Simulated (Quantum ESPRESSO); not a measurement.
# NaI (Fm-3m): what a setting does to the phonons, part 6 of 8

Wanted: convergence of the phonon frequencies of NaI (Fm-3m).

Quantum ESPRESSO 7.5; DFT LDA, scalar-relativistic, plane waves, PseudoDojo norm-conserving pseudopotentials.

So far. Step 41 (Zone-centre response, ecutrho 1056 Ry): The highest optical mode without the LO-TO term lies at 130.4 cm⁻¹, +0.0 from the run before. Step 42 (The series together: ecutrho/ecutwfc): The optical modes lie up to 0.2 cm⁻¹ from the reference run of the series, and 0.00 cm⁻¹ in the run next to it. These are the frequencies of ph.x before the sum rule. The relaxed cell has a = 6.262 Å (conventional setting).

## (44) Linear response at Γ, conv_thr 0.0001 Ry

A loose ground state leaves noise in the wavefunctions that the response inherits.

It starts from a fresh copy of the ground state of step 43.

ph.in reads:

```
phonons
 &inputph
    prefix='x',
    outdir='./tmp',
    fildyn='s.dyn',
    tr2_ph=1.0d-18,
    epsil=.true.,
 /
0.000000000000 0.000000000000 0.000000000000
```

Launch:

```console
$ OMP_NUM_THREADS=1 mpirun -n 8 ph.x -nk 8 -in ph.in > ph.out
```

The log of the run:

```text
[banners, grids, parts of the stress and lines that vanish by symmetry left out]
[banner, memory and clock lines left out]
Program PHONON v.7.5

[...]
Exchange-correlation= PW
                           (   1   4   0   0   0   0   0)
[...]
kinetic-energy cut-off    =      88.0000  Ry
     charge density cut-off    =     352.0000  Ry
     convergence threshold     =      1.0E-18
[...]
Exchange-correlation= PW
                           (   1   4   0   0   0   0   0)
[...]
q = (   0.0000000   0.0000000   0.0000000 )
     49 Sym.Ops. (with q -> -q+G )
     G cutoff = 1248.6718  (  45911 G-vectors)     FFT grid: ( 50, 50, 50)
     number of k points=    29
[...]
Mode symmetry, O_h (m-3m)  point group:
[...]
Dielectric constant
[...]
End of electric fields calculation
          Dielectric constant in cartesian axis
          (       3.629127434       0.000000000      -0.000000000 )
[...]
Ey  (        0.00000        1.16075        0.00000 )
      Ez  (       -0.00000        0.00000        1.16075 )
           atom    2  I     Mean Z*:       -1.14913
      Ex  (       -1.14913        0.00000        0.00000 )
      Ey  (        0.00000       -1.14913        0.00000 )
      Ez  (        0.00000        0.00000       -1.14913 )
          Effective charges Sum: Mean:        0.01162
[...]
Effective charges (d Force / dE) in cartesian axis with asr applied:
           atom    1  Na    Mean Z*:        1.15494
[...]
atom    2  I     Mean Z*:       -1.15494
[...]
q = (    0.000000000   0.000000000   0.000000000 )
[...]
freq (    1) =      -1.613871 [THz] =     -53.832938 [cm-1]
     freq (    2) =      -1.613871 [THz] =     -53.832938 [cm-1]
     freq (    3) =      -1.613871 [THz] =     -53.832938 [cm-1]
     freq (    4) =       2.910431 [THz] =      97.081515 [cm-1]
     freq (    5) =       2.910431 [THz] =      97.081515 [cm-1]
     freq (    6) =       2.910431 [THz] =      97.081515 [cm-1]
[...]
Mode symmetry, O_h (m-3m)  point group:
     freq (   1-   3) =        -53.8  [cm-1]   --> T_1u G_15  G_4- I
     freq (   4-   6) =         97.1  [cm-1]   --> T_1u G_15  G_4- I
```

Run time: 86 s. Hardware: 8 MPI ranks of Intel Xeon at 2.70GHz, shared host; 11 min of CPU time.

## (45) Ground state, conv_thr 1e-06 Ry

scf.in reads:

```
 &control
    calculation='scf',
    prefix='x',
    outdir='./tmp',
    pseudo_dir='./pseudo',
    tprnfor=.true.,
    tstress=.true.,
 /
 &system
    ibrav=2,
    celldm(1)=11.83403079,
    nat=2,
    ntyp=2,
    ecutwfc=88.0,
    occupations='fixed',
    nbnd=10,
 /
 &electrons
    conv_thr=1.0d-06,
    mixing_beta=0.7,
    electron_maxstep=100,
 /
ATOMIC_SPECIES
 Na     22.9898  Na.upf
 I     126.9045  I.upf
ATOMIC_POSITIONS crystal
 Na     0.000000000   0.000000000   0.000000000
 I      0.500000000   0.500000000   0.500000000
K_POINTS automatic
 8 8 8 0 0 0
```

Launch:

```console
$ OMP_NUM_THREADS=1 mpirun -n 8 pw.x -nk 8 -in scf.in > scf.out
```

The log of the run:

```text
[banners, grids, parts of the stress and lines that vanish by symmetry left out]
[banner, memory and clock lines left out]
Program PWSCF v.7.5

[...]
kinetic-energy cutoff     =      88.0000  Ry
     charge density cutoff     =     352.0000  Ry
     scf convergence threshold =      1.0E-06
[...]
Exchange-correlation= SLA  PW   NOGX NOGC
                           (   1   4   0   0   0   0   0)
[...]
48 Sym. Ops., with inversion, found
[...]
number of k points=    29
[...]
End of self-consistent calculation
[...]
highest occupied, lowest unoccupied level (ev):     2.3753    5.9877
!    total energy              =    -117.44550302 Ry
[...]
convergence has been achieved in   5 iterations
[...]
atom    1 type  1   force =     0.00000000    0.00000000    0.00000000
     atom    2 type  2   force =     0.00000000    0.00000000    0.00000000
     Total force =     0.000000     Total SCF correction =     0.000000
[...]
total   stress  (Ry/bohr**3)                   (kbar)     P=       -0.07
[...]
XML data file, charge density, pseudopotentials, collected wavefunctions
```

The job ended after 4.5 s (8 MPI ranks; 33 s of CPU time).

## (46) Zone-centre response, conv_thr 1e-06 Ry

It starts from a fresh copy of the ground state of step 45.

ph.in is that of step 44.

Launch:

```console
$ OMP_NUM_THREADS=1 mpirun -n 8 ph.x -nk 8 -in ph.in > ph.out
```

The log of the run:

```text
[banners, grids, parts of the stress and lines that vanish by symmetry left out]
[banner, memory and clock lines left out]
Program PHONON v.7.5

[...]
Exchange-correlation= PW
                           (   1   4   0   0   0   0   0)
[...]
kinetic-energy cut-off    =      88.0000  Ry
     charge density cut-off    =     352.0000  Ry
     convergence threshold     =      1.0E-18
[...]
Exchange-correlation= PW
                           (   1   4   0   0   0   0   0)
[...]
q = (   0.0000000   0.0000000   0.0000000 )
     49 Sym.Ops. (with q -> -q+G )
     G cutoff = 1248.6718  (  45911 G-vectors)     FFT grid: ( 50, 50, 50)
     number of k points=    29
[...]
Mode symmetry, O_h (m-3m)  point group:
[...]
Dielectric constant
[...]
End of electric fields calculation
          Dielectric constant in cartesian axis
          (       3.641590207       0.000000000       0.000000000 )
[...]
Ey  (       -0.00000        1.16681        0.00000 )
      Ez  (       -0.00000        0.00000        1.16681 )
           atom    2  I     Mean Z*:       -1.16801
      Ex  (       -1.16801       -0.00000        0.00000 )
      Ey  (       -0.00000       -1.16801       -0.00000 )
      Ez  (        0.00000       -0.00000       -1.16801 )
          Effective charges Sum: Mean:       -0.00119
[...]
Effective charges (d Force / dE) in cartesian axis with asr applied:
           atom    1  Na    Mean Z*:        1.16741
[...]
atom    2  I     Mean Z*:       -1.16741
[...]
q = (    0.000000000   0.000000000   0.000000000 )
[...]
freq (    1) =      -1.000005 [THz] =     -33.356571 [cm-1]
     freq (    2) =      -1.000005 [THz] =     -33.356571 [cm-1]
     freq (    3) =      -1.000005 [THz] =     -33.356571 [cm-1]
     freq (    4) =       3.364041 [THz] =     112.212328 [cm-1]
     freq (    5) =       3.364041 [THz] =     112.212328 [cm-1]
     freq (    6) =       3.364041 [THz] =     112.212328 [cm-1]
[...]
Mode symmetry, O_h (m-3m)  point group:
     freq (   1-   3) =        -33.4  [cm-1]   --> T_1u G_15  G_4- I
     freq (   4-   6) =        112.2  [cm-1]   --> T_1u G_15  G_4- I
```

The job ended after 92 s (8 MPI ranks; 12 min of CPU time).

## (47) Self-consistent run for the response, conv_thr 1e-08 Ry

Edit scf.in of step 45 so:

```diff
@@ -18,3 +18,3 @@
  &electrons
-    conv_thr=1.0d-06,
+    conv_thr=1.0d-08,
     mixing_beta=0.7,
```

Launch:

```console
$ OMP_NUM_THREADS=1 mpirun -n 8 pw.x -nk 8 -in scf.in > scf.out
```

The log of the run:

```text
[banners, grids, parts of the stress and lines that vanish by symmetry left out]
[banner, memory and clock lines left out]
Program PWSCF v.7.5

[...]
kinetic-energy cutoff     =      88.0000  Ry
     charge density cutoff     =     352.0000  Ry
     scf convergence threshold =      1.0E-08
[...]
Exchange-correlation= SLA  PW   NOGX NOGC
                           (   1   4   0   0   0   0   0)
[...]
48 Sym. Ops., with inversion, found
[...]
number of k points=    29
[...]
End of self-consistent calculation
[...]
highest occupied, lowest unoccupied level (ev):     2.3763    5.9881
!    total energy              =    -117.44550307 Ry
[...]
convergence has been achieved in   7 iterations
[...]
atom    1 type  1   force =     0.00000000    0.00000000    0.00000000
     atom    2 type  2   force =    -0.00000000   -0.00000000    0.00000000
     Total force =     0.000000     Total SCF correction =     0.000000
[...]
total   stress  (Ry/bohr**3)                   (kbar)     P=        0.01
[...]
XML data file, charge density, pseudopotentials, collected wavefunctions
```

Elapsed: 4.9 s, on 8 MPI ranks.

## (48) Linear response at Γ, conv_thr 1e-08 Ry

It starts from a fresh copy of the ground state of step 47.

ph.in is that of step 46.

Launch:

```console
$ OMP_NUM_THREADS=1 mpirun -n 8 ph.x -nk 8 -in ph.in > ph.out
```

The log of the run:

```text
[banners, grids, parts of the stress and lines that vanish by symmetry left out]
[banner, memory and clock lines left out]
Program PHONON v.7.5

[...]
Exchange-correlation= PW
                           (   1   4   0   0   0   0   0)
[...]
kinetic-energy cut-off    =      88.0000  Ry
     charge density cut-off    =     352.0000  Ry
     convergence threshold     =      1.0E-18
[...]
Exchange-correlation= PW
                           (   1   4   0   0   0   0   0)
[...]
q = (   0.0000000   0.0000000   0.0000000 )
     49 Sym.Ops. (with q -> -q+G )
     G cutoff = 1248.6718  (  45911 G-vectors)     FFT grid: ( 50, 50, 50)
     number of k points=    29
[...]
Mode symmetry, O_h (m-3m)  point group:
[...]
Dielectric constant
[...]
End of electric fields calculation
          Dielectric constant in cartesian axis
          (       3.642812233      -0.000000000      -0.000000000 )
[...]
Ey  (       -0.00000        1.16740       -0.00000 )
      Ez  (        0.00000       -0.00000        1.16740 )
           atom    2  I     Mean Z*:       -1.16957
      Ex  (       -1.16957       -0.00000       -0.00000 )
      Ey  (       -0.00000       -1.16957        0.00000 )
      Ez  (       -0.00000       -0.00000       -1.16957 )
          Effective charges Sum: Mean:       -0.00217
[...]
Effective charges (d Force / dE) in cartesian axis with asr applied:
           atom    1  Na    Mean Z*:        1.16849
[...]
atom    2  I     Mean Z*:       -1.16849
[...]
q = (    0.000000000   0.000000000   0.000000000 )
[...]
freq (    1) =       0.393378 [THz] =      13.121673 [cm-1]
     freq (    2) =       0.393378 [THz] =      13.121673 [cm-1]
     freq (    3) =       0.393378 [THz] =      13.121673 [cm-1]
     freq (    4) =       4.030357 [THz] =     134.438254 [cm-1]
     freq (    5) =       4.030357 [THz] =     134.438254 [cm-1]
     freq (    6) =       4.030357 [THz] =     134.438254 [cm-1]
[...]
Mode symmetry, O_h (m-3m)  point group:
     freq (   1-   3) =         13.1  [cm-1]   --> T_1u G_15  G_4- I
     freq (   4-   6) =        134.4  [cm-1]   --> T_1u G_15  G_4- I
```

Run time: 92 s. Hardware: 8 MPI ranks.

## (49) Self-consistent run for the response, conv_thr 1e-10 Ry

Edit scf.in of step 47 so:

```diff
@@ -18,3 +18,3 @@
  &electrons
-    conv_thr=1.0d-08,
+    conv_thr=1.0d-10,
     mixing_beta=0.7,
```

Launch:

```console
$ OMP_NUM_THREADS=1 mpirun -n 8 pw.x -nk 8 -in scf.in > scf.out
```

The log of the run:

```text
[banners, grids, parts of the stress and lines that vanish by symmetry left out]
[banner, memory and clock lines left out]
Program PWSCF v.7.5

[...]
kinetic-energy cutoff     =      88.0000  Ry
     charge density cutoff     =     352.0000  Ry
     scf convergence threshold =      1.0E-10
[...]
Exchange-correlation= SLA  PW   NOGX NOGC
                           (   1   4   0   0   0   0   0)
[...]
48 Sym. Ops., with inversion, found
[...]
number of k points=    29
[...]
End of self-consistent calculation
[...]
highest occupied, lowest unoccupied level (ev):     2.3761    5.9881
!    total energy              =    -117.44550307 Ry
[...]
convergence has been achieved in   8 iterations
[...]
atom    1 type  1   force =    -0.00000000   -0.00000000    0.00000000
     atom    2 type  2   force =    -0.00000000   -0.00000000   -0.00000000
     Total force =     0.000000     Total SCF correction =     0.000000
[...]
total   stress  (Ry/bohr**3)                   (kbar)     P=        0.00
[...]
XML data file, charge density, pseudopotentials, collected wavefunctions
```

Wall time 8.7 s (8 MPI ranks).

## (50) Linear response at Γ, conv_thr 1e-10 Ry

It starts from a fresh copy of the ground state of step 49.

ph.in is that of step 48.

Launch:

```console
$ OMP_NUM_THREADS=1 mpirun -n 8 ph.x -nk 8 -in ph.in > ph.out
```

The log of the run:

```text
[banners, grids, parts of the stress and lines that vanish by symmetry left out]
[banner, memory and clock lines left out]
Program PHONON v.7.5

[...]
Exchange-correlation= PW
                           (   1   4   0   0   0   0   0)
[...]
kinetic-energy cut-off    =      88.0000  Ry
     charge density cut-off    =     352.0000  Ry
     convergence threshold     =      1.0E-18
[...]
Exchange-correlation= PW
                           (   1   4   0   0   0   0   0)
[...]
q = (   0.0000000   0.0000000   0.0000000 )
     49 Sym.Ops. (with q -> -q+G )
     G cutoff = 1248.6718  (  45911 G-vectors)     FFT grid: ( 50, 50, 50)
     number of k points=    29
[...]
Mode symmetry, O_h (m-3m)  point group:
[...]
Dielectric constant
[...]
End of electric fields calculation
          Dielectric constant in cartesian axis
          (       3.642594599       0.000000000      -0.000000000 )
[...]
Ey  (       -0.00000        1.16727       -0.00000 )
      Ez  (        0.00000       -0.00000        1.16727 )
           atom    2  I     Mean Z*:       -1.16929
      Ex  (       -1.16929        0.00000       -0.00000 )
      Ey  (        0.00000       -1.16929        0.00000 )
      Ez  (       -0.00000        0.00000       -1.16929 )
          Effective charges Sum: Mean:       -0.00202
[...]
Effective charges (d Force / dE) in cartesian axis with asr applied:
           atom    1  Na    Mean Z*:        1.16828
[...]
atom    2  I     Mean Z*:       -1.16828
[...]
q = (    0.000000000   0.000000000   0.000000000 )
[...]
freq (    1) =       0.021850 [THz] =       0.728824 [cm-1]
     freq (    2) =       0.021850 [THz] =       0.728824 [cm-1]
     freq (    3) =       0.021850 [THz] =       0.728824 [cm-1]
     freq (    4) =       3.907519 [THz] =     130.340790 [cm-1]
     freq (    5) =       3.907519 [THz] =     130.340790 [cm-1]
     freq (    6) =       3.907519 [THz] =     130.340790 [cm-1]
[...]
Mode symmetry, O_h (m-3m)  point group:
     freq (   1-   3) =          0.7  [cm-1]   --> T_1u G_15  G_4- I
     freq (   4-   6) =        130.3  [cm-1]   --> T_1u G_15  G_4- I
```

It took 1.9 min on 8 MPI ranks.

The highest optical mode without the LO-TO term lies at 130.3 cm⁻¹, -4.1 from the run before; 22 response iterations.

## (51) Ground state, conv_thr 1e-12 Ry

Edit scf.in of step 49 so:

```diff
@@ -18,3 +18,3 @@
  &electrons
-    conv_thr=1.0d-10,
+    conv_thr=1.0d-12,
     mixing_beta=0.7,
```

Launch:

```console
$ OMP_NUM_THREADS=1 mpirun -n 8 pw.x -nk 8 -in scf.in > scf.out
```

The log of the run:

```text
[banners, grids, parts of the stress and lines that vanish by symmetry left out]
[banner, memory and clock lines left out]
Program PWSCF v.7.5

[...]
kinetic-energy cutoff     =      88.0000  Ry
     charge density cutoff     =     352.0000  Ry
     scf convergence threshold =      1.0E-12
[...]
Exchange-correlation= SLA  PW   NOGX NOGC
                           (   1   4   0   0   0   0   0)
[...]
48 Sym. Ops., with inversion, found
[...]
number of k points=    29
[...]
End of self-consistent calculation
[...]
highest occupied, lowest unoccupied level (ev):     2.3761    5.9881
!    total energy              =    -117.44550307 Ry
[...]
convergence has been achieved in  10 iterations
[...]
atom    1 type  1   force =     0.00000000    0.00000000    0.00000000
     atom    2 type  2   force =     0.00000000    0.00000000    0.00000000
     Total force =     0.000000     Total SCF correction =     0.000000
[...]
total   stress  (Ry/bohr**3)                   (kbar)     P=        0.01
[...]
XML data file, charge density, pseudopotentials, collected wavefunctions
```

It took 5.8 s on 8 MPI ranks; 44 s of CPU time.

## (52) Linear response at Γ, conv_thr 1e-12 Ry

It starts from a fresh copy of the ground state of step 51.

ph.in is that of step 50.

Launch:

```console
$ OMP_NUM_THREADS=1 mpirun -n 8 ph.x -nk 8 -in ph.in > ph.out
```

The log of the run:

```text
[banners, grids, parts of the stress and lines that vanish by symmetry left out]
[banner, memory and clock lines left out]
Program PHONON v.7.5

[...]
Exchange-correlation= PW
                           (   1   4   0   0   0   0   0)
[...]
kinetic-energy cut-off    =      88.0000  Ry
     charge density cut-off    =     352.0000  Ry
     convergence threshold     =      1.0E-18
[...]
Exchange-correlation= PW
                           (   1   4   0   0   0   0   0)
[...]
q = (   0.0000000   0.0000000   0.0000000 )
     49 Sym.Ops. (with q -> -q+G )
     G cutoff = 1248.6718  (  45911 G-vectors)     FFT grid: ( 50, 50, 50)
     number of k points=    29
[...]
Mode symmetry, O_h (m-3m)  point group:
[...]
Dielectric constant
[...]
End of electric fields calculation
          Dielectric constant in cartesian axis
          (       3.642597518      -0.000000000      -0.000000000 )
[...]
Ey  (        0.00000        1.16728        0.00000 )
      Ez  (       -0.00000        0.00000        1.16728 )
           atom    2  I     Mean Z*:       -1.16930
      Ex  (       -1.16930       -0.00000       -0.00000 )
      Ey  (       -0.00000       -1.16930        0.00000 )
      Ez  (       -0.00000        0.00000       -1.16930 )
          Effective charges Sum: Mean:       -0.00202
[...]
Effective charges (d Force / dE) in cartesian axis with asr applied:
           atom    1  Na    Mean Z*:        1.16829
[...]
atom    2  I     Mean Z*:       -1.16829
[...]
q = (    0.000000000   0.000000000   0.000000000 )
[...]
freq (    1) =       0.109651 [THz] =       3.657558 [cm-1]
     freq (    2) =       0.109651 [THz] =       3.657558 [cm-1]
     freq (    3) =       0.109651 [THz] =       3.657558 [cm-1]
     freq (    4) =       3.915650 [THz] =     130.612014 [cm-1]
     freq (    5) =       3.915650 [THz] =     130.612014 [cm-1]
     freq (    6) =       3.915650 [THz] =     130.612014 [cm-1]
[...]
Mode symmetry, O_h (m-3m)  point group:
     freq (   1-   3) =          3.7  [cm-1]   --> T_1u G_15  G_4- I
     freq (   4-   6) =        130.6  [cm-1]   --> T_1u G_15  G_4- I
```

Elapsed: 91 s, on 8 MPI ranks.

The highest optical mode without the LO-TO term lies at 130.6 cm⁻¹, +0.3 from the run before; 22 response iterations.

## (53) The series together: conv_thr

No sum rule. Series, by row:

```tsv
conv_thr (Ry)	mode 1 (cm⁻¹)	mode 2 (cm⁻¹)	mode 3 (cm⁻¹)	mode 4 (cm⁻¹)	mode 5 (cm⁻¹)	mode 6 (cm⁻¹)	mean ε∞	pressure (GPa)	CPU time (s)
1.00e-4	-53.83	-53.83	-53.83	97.08	97.08	97.08	3.629	0.16	708.2
1.00e-6	-33.36	-33.36	-33.36	112.2	112.2	112.2	3.642	-0.01	764.1
1.00e-8	13.12	13.12	13.12	134.4	134.4	134.4	3.643	0	770.1
1.00e-10	0.73	0.73	0.73	130.3	130.3	130.3	3.643	0	963.4
1.00e-12	3.66	3.66	3.66	130.6	130.6	130.6	3.643	0	771
```

Shifts of the modes along the series. Table of frequency less that of the tightest run, optical mode 1 by log10 conv_thr:

```tsv
log10 conv_thr	frequency less that of the tightest run, optical mode 1 (cm⁻¹)
-12.00	0
-10.00	-0.27
-8.00	3.83
-6.00	-18.4
-4.00	-33.5
```

The optical modes lie up to 33.5 cm⁻¹ from the reference run of the series, and 0.27 cm⁻¹ in the run next to it. These are the frequencies of ph.x before the sum rule.

(Part 6 of 8 ends here.)

[Host names and launcher messages were left out of these logs when they were recorded.]

[Logs are printed without paths, hosts, clocks, repeated set-up lines and the standing remarks that a program may print on its own settings, such as how far it seeks lower states.]

[Hosts, paths, dates, database ids (printed as entryN), source tags and the programs' standing remarks are cut or masked in the printed files.]
